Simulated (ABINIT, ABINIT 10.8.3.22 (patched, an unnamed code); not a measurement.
# A GW chain in ABINIT: KI (Fm-3m)

How does a plane-wave GW calculation on KI (Fm-3m) run from the first input to the gap?

Calculated with ABINIT 10.8.3.22 (patched build); PBE and many-body steps on it, plane waves.

### 1. The starting structure

It takes space group Fm-3m (No. 225, cubic). Conventional cell: a = 7.066 Å, b = 7.066 Å, c = 7.066 Å, α = 90.00°, β = 90.00°, γ = 90.00°. K has 6 I at 3.53 Å nearest. Nearest to I lie 6 K at 3.53 Å. Farther neighbours and most contacts between anions are not listed.

The cell and positions come from the Crystallography Open Database and are kept as given unless a step says otherwise. Spin-orbit coupling is left out unless a step names it.

### 2. Ground state

This step: ABINIT 10.8.3.22 (patched build); DFT, PBE, plane waves, norm-conserving pseudopotentials.

The ground-state density comes first.

Contents of run.abi:

```
acell 3*1.0 Angstrom
rprim 
  0.000000000000 3.532775000000 3.532775000000
  3.532775000000 0.000000000000 3.532775000000
  3.532775000000 3.532775000000 -0.000000000000
ntypat 2
znucl 19 53
natom 2
typat 1 2
xred 
  0.000000000000 0.000000000000 0.000000000000
  0.500000000000 0.500000000000 0.500000000000
pp_dirpath "pseudos"
pseudos "K.upf, I.upf"
ecut 33
ngkpt 6 6 6
nshiftk 1
shiftk 0 0 0
kptopt 1
chksymbreak 0
nband 13
occopt 1
tolvrs 1e-10
nstep 60
prtwf 0
optforces 0
optstress 0
indata_prefix "in"
outdata_prefix "out"
tmpdata_prefix "tmp"
```

Started as:

```sh
> abinit run.abi > log
```

Numbers of over 12 decimals in the logs are rounded to 6 here.

The program printed:

```text
.Version 10.8.3.22 of ABINIT. v10.8.2 released Aug 2026.

 Symmetries : space group Fm -3 m (#225); Bravais cF (face-center cubic)
================================================================================
 Values of the parameters that define the memory need of the present run
     intxc =       0    ionmov =       0      iscf =       7    lmnmax =       6
     lnmax =       6     mgfft =      50  mpssoang =       3    mqgrid =    3001
     natom =       2  nloc_mem =       1    nspden =       1   nspinor =       1
    nsppol =       1      nsym =      48    n1xccc =    2501    ntypat =       2
    occopt =       1   xclevel =       2
-    mband =          13        mffmem =           1         mkmem =          16
       mpw =        5405          nfft =      125000          nkpt =          16
================================================================================
  Rough estimation (10% accuracy) of disk space for files :
================================================================================

--------------------------------------------------------------------------------
------------- Echo of variables that govern the present computation ------------
--------------------------------------------------------------------------------
 -outvars: echo values of preprocessed input variables --------
            acell      1.8897261259E+00  1.8897261259E+00  1.8897261259E+00 Bohr

      chksymbreak           0
             ecut      3.30000000E+01 Hartree
-          fftalg         112

              ixc     -101130
              kpt      0.00000000E+00  0.00000000E+00  0.00000000E+00
                       1.66666667E-01  0.00000000E+00  0.00000000E+00
                       3.33333333E-01  0.00000000E+00  0.00000000E+00
                       5.00000000E-01  0.00000000E+00  0.00000000E+00
                       1.66666667E-01  1.66666667E-01  0.00000000E+00
                       3.33333333E-01  1.66666667E-01  0.00000000E+00
                       5.00000000E-01  1.66666667E-01  0.00000000E+00
                      -3.33333333E-01  1.66666667E-01  0.00000000E+00
                      -1.66666667E-01  1.66666667E-01  0.00000000E+00
   [... 5 further rows ...]
                      -3.33333333E-01  3.33333333E-01  1.66666667E-01
                      -3.33333333E-01  5.00000000E-01  1.66666667E-01
         kptrlatt        6    0    0      0    6    0      0    0    6
          kptrlen      5.66475451E+01
P           mkmem          16
            natom           2
            nband          13
            ngfft          50      50      50
             nkpt          16
            nstep          60
             nsym          48
           ntypat           2
              occ      2.000000  2.000000  2.000000  2.000000  2.000000  2.000000
                       2.000000  2.000000  0.000000  0.000000  0.000000  0.000000
                       0.000000
        optforces           0
        optstress           0
            prtwf           0
            rprim      0.0000000000E+00  3.5327750000E+00  3.5327750000E+00
[...]
spgroup         225

           tolvrs      1.00000000E-10

             xred      0.0000000000E+00  0.0000000000E+00  0.0000000000E+00
[...]
znucl       19.00000   53.00000

================================================================================

 chkinp: Checking input parameters for consistency.

================================================================================
== DATASET  1 ==================================================================
-   mpi_nproc: 1, omp_nthreads: -1 (-1 if OMP is not activated)

--- !DatasetInfo
iteration_state: {dtset: 1, }
dimensions: {natom: 2, nkpt: 16, mband: 13, nsppol: 1, nspinor: 1, nspden: 1, mpw: 5405, }
cutoff_energies: {ecut:  33.0, pawecutdg:  -1.0, }
electrons: {nelect:   1.60000000E+01, charge:   0.00000000E+00, occopt:   1.00000000E+00, tsmear:   1.00000000E-02, }

 Real(R)+Recip(G) space primitive vectors, cartesian coordinates (Bohr,Bohr^-1):
 R(1)=  0.0000000  6.6759772  6.6759772  G(1)= -0.0748954  0.0748954  0.0748954
 R(2)=  6.6759772  0.0000000  6.6759772  G(2)=  0.0748954 -0.0748954  0.0748954
 R(3)=  6.6759772  6.6759772  0.0000000  G(3)=  0.0748954  0.0748954 -0.0748954
 Unit cell volume ucvol=  5.9507887E+02 bohr^3
 Angles (23,13,12)=  6.00000000E+01  6.00000000E+01  6.00000000E+01 degrees

 getcut: wavevector=  0.0000  0.0000  0.0000  ngfft=  50  50  50
         ecut(hartree)=     33.000   => boxcut(ratio)=   2.04876

--- Pseudopotential description ------------------------------------------------
- K Generated using ONCVPSP code by D. R. Hamann
- 19.00000   9.00000  171031                  znucl, zion, pspdat
12 -101130 2 -1 2222                          pspcod,pspxc,lmax,lloc,mmax
     nproj     2     2     2
  pspatm : epsatm=    8.42413758
         --- l  ekb(1:nproj) -->
[...]
pspatm: atomic psp has been read  and splines computed

- I Generated using ONCVPSP code by D. R. Hamann
- 53.00000   7.00000  171031                  znucl, zion, pspdat
12 -101130 2 -1 1196                          pspcod,pspxc,lmax,lloc,mmax
     nproj     2     2     2
  pspatm : epsatm=   19.17056757
         --- l  ekb(1:nproj) -->
[...]
2    4.134838    0.711910
 pspatm: atomic psp has been read  and splines computed

   4.41515282E+02                                ecore*ucvol(ha*bohr**3)
--------------------------------------------------------------------------------

_setup2: Arith. and geom. avg. npw (full set) are    5388.051    5388.035

================================================================================

--- !BeginCycle
iteration_state: {dtset: 1, }
solver: {iscf: 7, nstep: 60, nline: 4, wfoptalg: 0, }
tolerances: {tolvrs: 1.00E-10, }

     iter   Etot(hartree)      deltaE(h)  residm     vres2
 ETOT  1  -43.084150102588    -4.308E+01 2.534E-02 6.984E+01
 ETOT  2  -43.102403187570    -1.825E-02 2.146E-03 3.303E+00
 ETOT  3  -43.102515509613    -1.123E-04 1.060E-03 4.921E-01
 ETOT  4  -43.102523625817    -8.116E-06 4.845E-04 6.465E-02
 ETOT  5  -43.102525137925    -1.512E-06 6.316E-04 1.389E-03
 ETOT  6  -43.102525255408    -1.175E-07 5.937E-04 6.426E-05
 ETOT  7  -43.102525257404    -1.996E-09 7.598E-04 2.549E-06
 ETOT  8  -43.102525257520    -1.169E-10 5.321E-04 7.021E-08
 ETOT  9  -43.102525257525    -4.306E-12 5.695E-04 7.722E-10
 ETOT 10  -43.102525257523     1.549E-12 3.108E-04 2.422E-11

 At SCF step   10       vres2   =  2.42E-11 < tolvrs=  1.00E-10 =>converged.

--- !ResultsGS
iteration_state: {dtset: 1, }
comment   : Summary of ground state results
lattice_vectors:
- [  0.0000000,   6.6759772,   6.6759772, ]
- [  6.6759772,   0.0000000,   6.6759772, ]
- [  6.6759772,   6.6759772,  -0.0000000, ]
lattice_lengths: [   9.44126,    9.44126,    9.44126, ]
lattice_angles: [ 60.000,  60.000,  60.000, ] # degrees, (23, 13, 12)
lattice_volume:   5.9507887E+02
convergence: {deltae:  1.549E-12, res2:  2.422E-11, residm:  3.108E-04, diffor:  0.000E+00, }
etotal    :  -4.31025253E+01
entropy   :   0.00000000E+00
fermie    :   4.35632526E-03
cartesian_stress_tensor: null
pressure_GPa: null
xred      :
- [  0.0000E+00,   0.0000E+00,   0.0000E+00,  K]
- [  5.0000E-01,   5.0000E-01,   5.0000E-01,  I]
cartesian_forces: null
force_length_stats: {min: null, max: null, mean: null, }

 Integrated electronic density in atomic spheres:
 ------------------------------------------------
 Atom  Sphere_radius  Integrated_density
    1        2.00000          6.92264502
    2        2.00000          2.87372183
================================================================================

 ----iterations are completed or convergence reached----

 Mean square residual over all n,k,spin=   34.812E-07; max=  31.082E-05
 reduced coordinates (array xred) for    2 atoms
       0.000000000000      0.000000000000      0.000000000000
       0.500000000000      0.500000000000      0.500000000000
 rms dE/dt=  0.0000E+00; max dE/dt=  0.0000E+00; dE/dt below (all hartree)
    1       0.000000000000      0.000000000000      0.000000000000
    2       0.000000000000      0.000000000000      0.000000000000

 cartesian coordinates (angstrom) at end:
    1      0.000000     0.000000     0.000000
    2      3.532775     3.532775     3.532775
 length scales=  1.889726125908  1.889726125908  1.889726125908 bohr
              =  1.000000000000  1.000000000000  1.000000000000 angstroms
 prteigrs : about to open file out_EIG
 Fermi (or HOMO) energy (hartree) =   0.00436   Average Vxc (hartree)=  -0.26576
 Eigenvalues (hartree) for nkpt=  16  k points:
 kpt#   1, nband= 13, wtk=  0.00463, kpt=  0.0000  0.0000  0.0000 (reduced coord)
  -1.04300   -0.43616   -0.43616   -0.43616   -0.38166    0.00436    0.00436    0.00436
   0.14997    0.24342    0.24342    0.24342    0.26985
 prteigrs : prtvol=0 or 1, do not print more k-points.

--- !EnergyTerms
iteration_state     : {dtset: 1, }
comment             : Components of total free energy in Hartree
kinetic             :  1.34667133953277E+01
hartree             :  9.56437515154620E+00
xc                  : -1.04106413033510E+01
Ewald energy        : -2.74618377792638E+01
psp_core            :  7.41944137873510E-01
local_psp           : -3.51497426630675E+01
non_local_psp       :  6.14666380341158E+00
total_energy        : -4.31025252575232E+01
total_energy_eV     : -1.17287946295962E+03
band_energy         : -5.55993678185032E+00

== END DATASET(S) ==============================================================
================================================================================

 -outvars: echo values of variables after computation  --------
           etotal     -4.3102525258E+01
            nband          13
             nkpt          16
          spgroup         225
 [... the other variables as echoed above ...]

 Calculation completed.
```

Wall time 37 s (1 MPI rank of Arm Neoverse V1, shared host); peak memory 0.1 GiB.

Numbers from this step:

| Item | Value |
| --- | --- |
| total energy | -1172.8795 eV |
| gap | 3.962 eV |
| k of the valence top | 0, 0, 0 |
| k of the conduction bottom | 0, 0, 0 |
| least direct gap | 3.962 eV |

The gap is direct, at Γ.

(Part 1 of 3 ends here.)

[Paths, hosts, dates, memory and timing lines, banners, echoed tables and standing remarks are left out of the program output.]

[Logs are printed without paths, hosts, clocks, repeated set-up lines and the standing remarks that a program may print on its own settings, such as how far it seeks lower states.]

[Runs of the session that timed out or met a known fault of the program may be left out.]

[Hosts, paths, dates, database ids (printed as entryN), source tags and the programs' standing remarks are cut or masked in the printed files.]

[G0W0 gaps are taken among the corrected bands and points alone; a level outside them can change the order at an edge.]

[Where the unnamed code stands beside ABINIT at settings called matched, ABINIT's density can come from a denser mesh and the files from another edition; pairs whose starting gaps differed by over 0.03 eV were left out, so agreement reads better than it is.]
